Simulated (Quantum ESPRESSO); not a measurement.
# Moments of NdAlO3 from a parallel start, part 2 of 2

Wanted: the size of the moments of NdAlO3 in the parallel state.

Quantum ESPRESSO 7.5; PBE with U = 6 eV on Nd f (atomic projectors); plane waves with SSSP 1.3 efficiency PBE potentials, no spin-orbit coupling.

So far, absolute magnetization (μB): step 2 (start 1: ferro +) 3.10.

**3. Run 2 (no spin polarisation)**

Input file pw.in:

```
&CONTROL
  calculation = 'scf'
  prefix = 'pwscf'
  outdir = './tmp'
  pseudo_dir = './pseudo'
  disk_io = 'nowf'
/
&SYSTEM
  ibrav = 0
  celldm(1) = 8
  nat = 5
  ntyp = 3
  ecutwfc = 55
  ecutrho = 440
  nbnd = 26
  occupations = 'smearing'
  smearing = 'fd'
  degauss = 0.00999582
/
&ELECTRONS
  conv_thr = 1d-08
  electron_maxstep = 150
  mixing_beta = 0.3
/
ATOMIC_SPECIES
Nd    144.2420 Nd.paw.z_14.atompaw.wentzcovitch.v1.2.upf
Al     26.9815 Al.pbe-n-kjpaw_psl.1.0.0.UPF
O      15.9990 O.pbe-n-kjpaw_psl.0.1.UPF
CELL_PARAMETERS alat
   0.8823387972495    0.0000000000000    0.0000000000000
   0.0000000000000    0.8823387972495    0.0000000000000
   0.0000000000000    0.0000000000000    0.8823387972495
ATOMIC_POSITIONS crystal
Nd      0.5000000000    0.5000000000    0.5000000000
Al      0.0000000000    0.0000000000    0.0000000000
O       0.5000000000    0.0000000000    0.0000000000
O       0.0000000000    0.0000000000    0.5000000000
O       0.0000000000    0.5000000000    0.0000000000
K_POINTS automatic
6 6 6 0 0 0
HUBBARD {atomic}
U Nd-4f 6.0000
```

On the command line:

```sh
> OMP_NUM_THREADS=1 mpirun -n 2 pw.x -nk 2 -in pw.in > pw.out
```

The log of the run:

```text
[banner, memory and clock lines left out]
Program PWSCF v.7.5 starts

     file Nd.paw.z_14.atompaw.wentzcovitch.v1.2.upf: wavefunction(s)  6S 0P 5D 0D 0F renormalized
     file Al.pbe-n-kjpaw_psl.1.0.0.UPF: wavefunction(s)  3S 3P renormalized
     file O.pbe-n-kjpaw_psl.0.1.UPF: wavefunction(s)  2P renormalized
     Message from routine setup:
     using ibrav=0 with symmetry is DISCOURAGED, use correct ibrav instead

     bravais-lattice index     =            0
     lattice parameter (alat)  =       8.0000  a.u.
     unit-cell volume          =     351.7030 (a.u.)^3
     number of atoms/cell      =            5
     number of atomic types    =            3
     number of electrons       =        35.00
     number of Kohn-Sham states=           26
     kinetic-energy cutoff     =      55.0000  Ry
     charge density cutoff     =     440.0000  Ry
     scf convergence threshold =      1.0E-08
     mixing beta               =       0.3000
     number of iterations used =            8  plain     mixing
     Exchange-correlation= SLA  PW   PBX  PBC
                           (   1   4   3   4   0   0   0)
     Hubbard projectors: atomic
     Hubbard parameters of DFT+U (Dudarev formulation) in eV:
     U(Nd-4f) =  6.0000

     Internal variables: lda_plus_u =T, lda_plus_u_kind = 0

     Internal variables: orbital_resolved =F, hub_pot_fix =F, apply_U = F

     celldm(1)=   8.000000  celldm(2)=   0.000000  celldm(3)=   0.000000
     celldm(4)=   0.000000  celldm(5)=   0.000000  celldm(6)=   0.000000

     crystal axes: (cart. coord. in units of alat)
               a(1) = (   0.882339   0.000000   0.000000 )
               a(2) = (   0.000000   0.882339   0.000000 )
               a(3) = (   0.000000   0.000000   0.882339 )

     reciprocal axes: (cart. coord. in units 2 pi/alat)
               b(1) = (  1.133352  0.000000  0.000000 )
               b(2) = (  0.000000  1.133352  0.000000 )
               b(3) = (  0.000000  0.000000  1.133352 )

     PseudoPot. # 1 for Nd read from file:
     Nd.paw.z_14.atompaw.wentzcovitch.v1.2.upf
     Pseudo is Projector augmented-wave + core cor, Zval = 14.0

     PseudoPot. # 2 for Al read from file:
     Al.pbe-n-kjpaw_psl.1.0.0.UPF
     Pseudo is Projector augmented-wave + core cor, Zval =  3.0

     PseudoPot. # 3 for O  read from file:
     O.pbe-n-kjpaw_psl.0.1.UPF
     Pseudo is Projector augmented-wave + core cor, Zval =  6.0

     atomic species   valence    mass     pseudopotential
     Nd               14.00   144.24200     Nd( 1.00)
     Al                3.00    26.98150     Al( 1.00)
     O                 6.00    15.99900     O ( 1.00)

     48 Sym. Ops., with inversion, found

   Cartesian axes

     site n.     atom                  positions (alat units)
         1        Nd     tau(   1) = (   0.4411694   0.4411694   0.4411694  )
         2        Al     tau(   2) = (   0.0000000   0.0000000   0.0000000  )
         3        O      tau(   3) = (   0.4411694   0.0000000   0.0000000  )
         4        O      tau(   4) = (   0.0000000   0.0000000   0.4411694  )
         5        O      tau(   5) = (   0.0000000   0.4411694   0.0000000  )

     number of k points=    20  Fermi-Dirac smearing, width (Ry)=  0.0100
                       cart. coord. in units 2pi/alat
        k(    1) = (   0.0000000   0.0000000   0.0000000), wk =   0.0092593
        k(    2) = (   0.0000000   0.0000000   0.1888919), wk =   0.0555556
        k(    3) = (   0.0000000   0.0000000   0.3777838), wk =   0.0555556
        k(    4) = (   0.0000000   0.0000000  -0.5666758), wk =   0.0277778
        k(    5) = (   0.0000000   0.1888919   0.1888919), wk =   0.1111111
        [... 15 further k-points ...]

     Dense  grid:    54891 G-vectors     FFT dimensions: (  48,  48,  48)

     Smooth grid:    19381 G-vectors     FFT dimensions: (  36,  36,  36)

     Initial potential from superposition of free atoms

     starting charge      34.9915, renormalised to      35.0000

     STARTING HUBBARD OCCUPATIONS:

     =================== HUBBARD OCCUPATIONS ===================
     ------------------------ ATOM    1 ------------------------
     Tr[ns(  1)] =   3.00000
     [... lines left out ...]
     Number of occupied Hubbard levels =    3.0000

     Atomic wfc used for Hubbard projectors are NOT orthogonalized

     Starting wfcs are   48 randomized atomic wfcs
     Checking if some PAW data can be deallocated...

     Self-consistent Calculation

     iteration #  1     ecut=    55.00 Ry     beta= 0.30
     Davidson diagonalization with overlap
     ethr =  1.00E-02,  avg # of iterations =  2.0

     =================== HUBBARD OCCUPATIONS ===================
     ------------------------ ATOM    1 ------------------------
     Tr[ns(  1)] =   2.82555
     [... lines left out ...]
     Number of occupied Hubbard levels =    2.8256

     total energy              =    -701.67101663 Ry
     estimated scf accuracy    <       1.36662065 Ry

     iteration #  2     ecut=    55.00 Ry     beta= 0.30
     Davidson diagonalization with overlap
     ethr =  3.90E-03,  avg # of iterations =  2.0

     total energy              =    -702.01102426 Ry
     estimated scf accuracy    <       0.11584590 Ry

     [... further iterations left out ...]

     iteration # 12     ecut=    55.00 Ry     beta= 0.30
     Davidson diagonalization with overlap
     ethr =  6.37E-10,  avg # of iterations =  1.1

     total energy              =    -702.09444405 Ry
     estimated scf accuracy    <       0.00000005 Ry

     iteration # 13     ecut=    55.00 Ry     beta= 0.30
     Davidson diagonalization with overlap
     ethr =  1.41E-10,  avg # of iterations =  3.5

     End of self-consistent calculation

     =================== HUBBARD OCCUPATIONS ===================
     ------------------------ ATOM    1 ------------------------
     Tr[ns(  1)] =   3.23431
     [... lines left out ...]
     Number of occupied Hubbard levels =    3.2343
     [... lines left out ...]
     the Fermi energy is    13.4836 ev

!    total energy              =    -702.09444406 Ry
     total all-electron energy =     -1474.777903 Ry
     estimated scf accuracy    <          3.6E-09 Ry
     smearing contrib. (-TS)   =      -0.03920396 Ry
     internal energy E=F+TS    =    -702.05524011 Ry

     The total energy is F=E-TS. E is the sum of the following terms:
     one-electron contribution =     -11.00858074 Ry
     hartree contribution      =      37.27575742 Ry
     xc contribution           =     -39.38078307 Ry
     ewald contribution        =    -196.24164331 Ry
     Hubbard energy            =       0.36483273 Ry
     one-center paw contrib.   =    -493.06482313 Ry

     convergence has been achieved in  13 iterations
```

Wall time 18 s (2 MPI ranks of AMD EPYC 9R45, shared host); peak memory 0.42 GiB; 35 s of CPU time.

Numbers from this step:

```yaml
smearing_term_ts: 0.5334 eV
final_state: non-magnetic (no spin polarisation)
```

**4. Energies of the orders**

An order is kept where moments of 0.15 μB or more survive with the typed signs; meshes match where a doubled cell samples the same k points as the first cell.

Orders:

```csv
start,final state,typed order kept,energy over the lowest (meV a seeded atom),largest site moment (μB),net moment (μB a cell of the first run),mesh matched,CPU time (s)
ferro +,ferromagnetic,yes,0,2.946,3,yes,65.17
no spin polarisation,non-magnetic,-,5897,0,0,yes,35.41
```

**5. Occupations of the corrected shells in the lowest state**

Occupations of the Hubbard shells:

```csv
block,type,shell,spin,electrons,occupation numbers
1,Nd,4f,up,3.092,0.008 0.028 0.028 0.028 1.000 1.000 1.000
1,Nd,4f,down,0.0891,0.006 0.006 0.006 0.007 0.021 0.021 0.021
```

**6. What came out**

| Property | Result |
| --- | --- |
| state found | ferromagnetic (from ferro +) |
| largest site moment | 2.95 μB |
| state without moments (under the same U) | 5897 meV a seeded atom higher |

In words: Under a U the spinless run pays the Hubbard penalty of a partly filled shell, so its energy overstates what forming the moments gains. No opposed start was run, so this says nothing of the order that the crystal takes. Open 4f shells have many stationary orbital fillings, so the state need not be the lowest, and spin-only moments miss the orbital part. Energies are free energies at an electronic temperature of 1580 K, which lowers moments and differences where the moments are itinerant. In another run degenerate orbitals of a corrected shell are partly filled, so under the U its energy may be too high.

[Logs and program files are shortened in this print: banners, set-up blocks, solver, clock and traceback lines can be left out without a mark of their own.]

[Logs are printed without paths, hosts, clocks, repeated set-up lines and the standing remarks that a program may print on its own settings, such as how far it seeks lower states.]

[Hosts, paths, dates, database ids (printed as entryN), source tags and the programs' standing remarks are cut or masked in the printed files.]

[Where a cell is said to come from a database of computed structures, the database is the Materials Project.]
